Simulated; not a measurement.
Consider NaCrO2, space group R-3m.

Symmetry: R-3m, No. 166, trigonal system. The conventional cell has a = 2.973 Å, b = 2.973 Å, c = 15.965 Å, α = 90.00°, β = 90.00°, γ = 120.00°. Nearest to Na lie 6 O at 2.35 Å. Nearest to Cr lie 6 O at 2.01 Å. O has 3 Cr at 2.01 Å and 3 Na at 2.35 Å nearest. Farther neighbours and most contacts between anions are not listed.

```xyz
8
Lattice="1.4863 0.8581 5.3218 -1.4863 0.8581 5.3218 0.0000 -3.4323 10.6436" Properties=species:S:1:pos:R:3 pbc="T T T"
Na    0.0000    0.0000    7.9827
Na    0.0000   -1.7162   13.3045
Cr    0.0000    0.0000    0.0000
Cr    0.0000   -1.7162    5.3218
O     0.0000    0.0000    4.2659
O     0.0000   -1.7162    9.5877
O     0.0000    0.0000   11.6995
O     0.0000   -1.7162   17.0213
```

Level of theory: PBEsol with U = 3.5 eV on Cr d; plane-wave spin-polarised DFT, collinear, default PAW files, self-consistent single point. Settings: cutoff 420 eV, 12×12×6 k-mesh, Fermi-Dirac occupations, smearing width 0.05 eV, search for lower states off, initial order antiferro q=(0,0,1/2) +-, supercell matrix ([1, 0, 0], [0, 1, 0], [0, 0, 2]), start orbitals matrices of the lowest run so far, starting moments 0 0 3 -3 0 0 0 0 μB. Functional: PBEsol with U = 3.5 eV on Cr d. The cell is a database entry; whether it is the phase that this substance takes at low temperature was not checked, so the results belong to this structure alone. The program's own search for lower states was off in the run that this rests on.

Give the site moment at this level of theory.

Opposed moments of equal size cancel, so the cell has no net moment. Symmetry leaves 3 kinds of site among the 8 atoms, and equivalent atoms carry values of equal size. Of the site moment by atom, the largest in size is 2.46 μB, on Cr3.

Site moment by atom:

```csv
atom,site moment (μB)
Na1,0.00
Na2,0.00
Cr3,2.46
Cr4,-2.46
O5,-0.01
O6,0.01
O7,0.01
O8,-0.01
```

The run (SCF, PBEsol+U, spin-polarised, NaCrO2, 8 atoms, k-mesh 12×12×6, cutoff 420 eV) took 45 s on 4 threads of Intel Xeon Platinum 8259CL at 2.50GHz (Skylake/Cascade Lake), shared host.

[Logs and program files are shortened in this print: banners, set-up blocks, solver, clock and traceback lines can be left out without a mark of their own.]

[Logs are printed without paths, hosts, clocks, repeated set-up lines and the standing remarks that a program may print on its own settings, such as how far it seeks lower states.]

[Hosts, paths, dates, database ids (printed as entryN), source tags and the programs' standing remarks are cut or masked in the printed files.]

[Where a cell is said to come from a database of computed structures, the database is the Materials Project.]
